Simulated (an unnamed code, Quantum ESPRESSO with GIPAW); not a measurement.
# Working through the 19F shielding tensor of GeF2

A GIPAW calculation (PBEsol, plane-wave PAW, Quantum ESPRESSO with GIPAW in a patched development version; no macroscopic shape term) gives this shielding tensor, in ppm and Cartesian axes, for one F site of GeF2 (atom 9; bound to Ge; site symmetry m):

```
    157.34        0.00      132.80
      0.00       95.91        0.00
    129.50        0.00      167.42
```

The cell is the Pnma form of a database entry, atoms relaxed, static and at 0 K.

**Task.** Find the isotropic shielding, the principal values, span and skew, and the reduced anisotropy and asymmetry.

1. The isotropic value is a third of the trace: (157.34 + 95.91 + 167.42) / 3 = 140.2 ppm.

2. Line positions depend to first order on the symmetric part alone, (σ + σᵀ)/2. The antisymmetric part, at most 1.7 ppm here, drops out. Less the isotropic value, the symmetric part is

```
     17.12        0.00      131.15
      0.00      -44.31        0.00
    131.15        0.00       27.20
```

3. For this traceless matrix D, let p = tr(D²)/6 = 6233 and q = det(D)/2 = 370788. With φ = arccos(q / p^(3/2)) / 3 = 13.70°, the eigenvalues are 2√p cos(φ + 120°·m): 153.4, -44.3 and -109.1. So σ11 = 31.1, σ22 = 95.9 and σ33 = 293.6 ppm.

4. Span Ω = σ33 − σ11 = 262.5 ppm. Skew κ = 3(σ_iso − σ22)/Ω = 0.51.

5. In the Haeberlen order, zz is the value farthest from σ_iso (293.6), yy the nearest (95.9). The reduced anisotropy is σ_zz − σ_iso = 153.4 ppm and η = (σ_yy − σ_xx)/(σ_zz − σ_iso) = 0.42.

6. From the shielding alone, a static powder pattern of a rigid site is 262.5 ppm wide, with its peak 197.7 ppm from the most shielded edge; dipolar couplings among these abundant spins would blur it.

Measured cost of this study's runs, whether or not they are used above (PBEsol, GeF2, 12 atoms, k-mesh 2×4×4, cutoff 55 Ry), all on 4 MPI ranks of AMD EPYC 9R45 (Zen 5), shared host:

| program | run | wall time |
| --- | --- | --- |
| Quantum ESPRESSO's pw.x | SCF | 18 s |
| Quantum ESPRESSO's gipaw.x | NMR shieldings | 2.6 min |

Each time is that of one step. Some steps read the files of earlier runs, which need not all be listed here.

[Banner, clock, file and message-heading lines were taken out of the pw.x and gipaw.x logs.]

[Logs are printed without paths, hosts, clocks, repeated set-up lines and the standing remarks that a program may print on its own settings, such as how far it seeks lower states.]

[Hosts, paths, dates, database ids (printed as entryN), source tags and the programs' standing remarks are cut or masked in the printed files.]

[This study's Quantum ESPRESSO runs used a patched development version (8.0dev).]
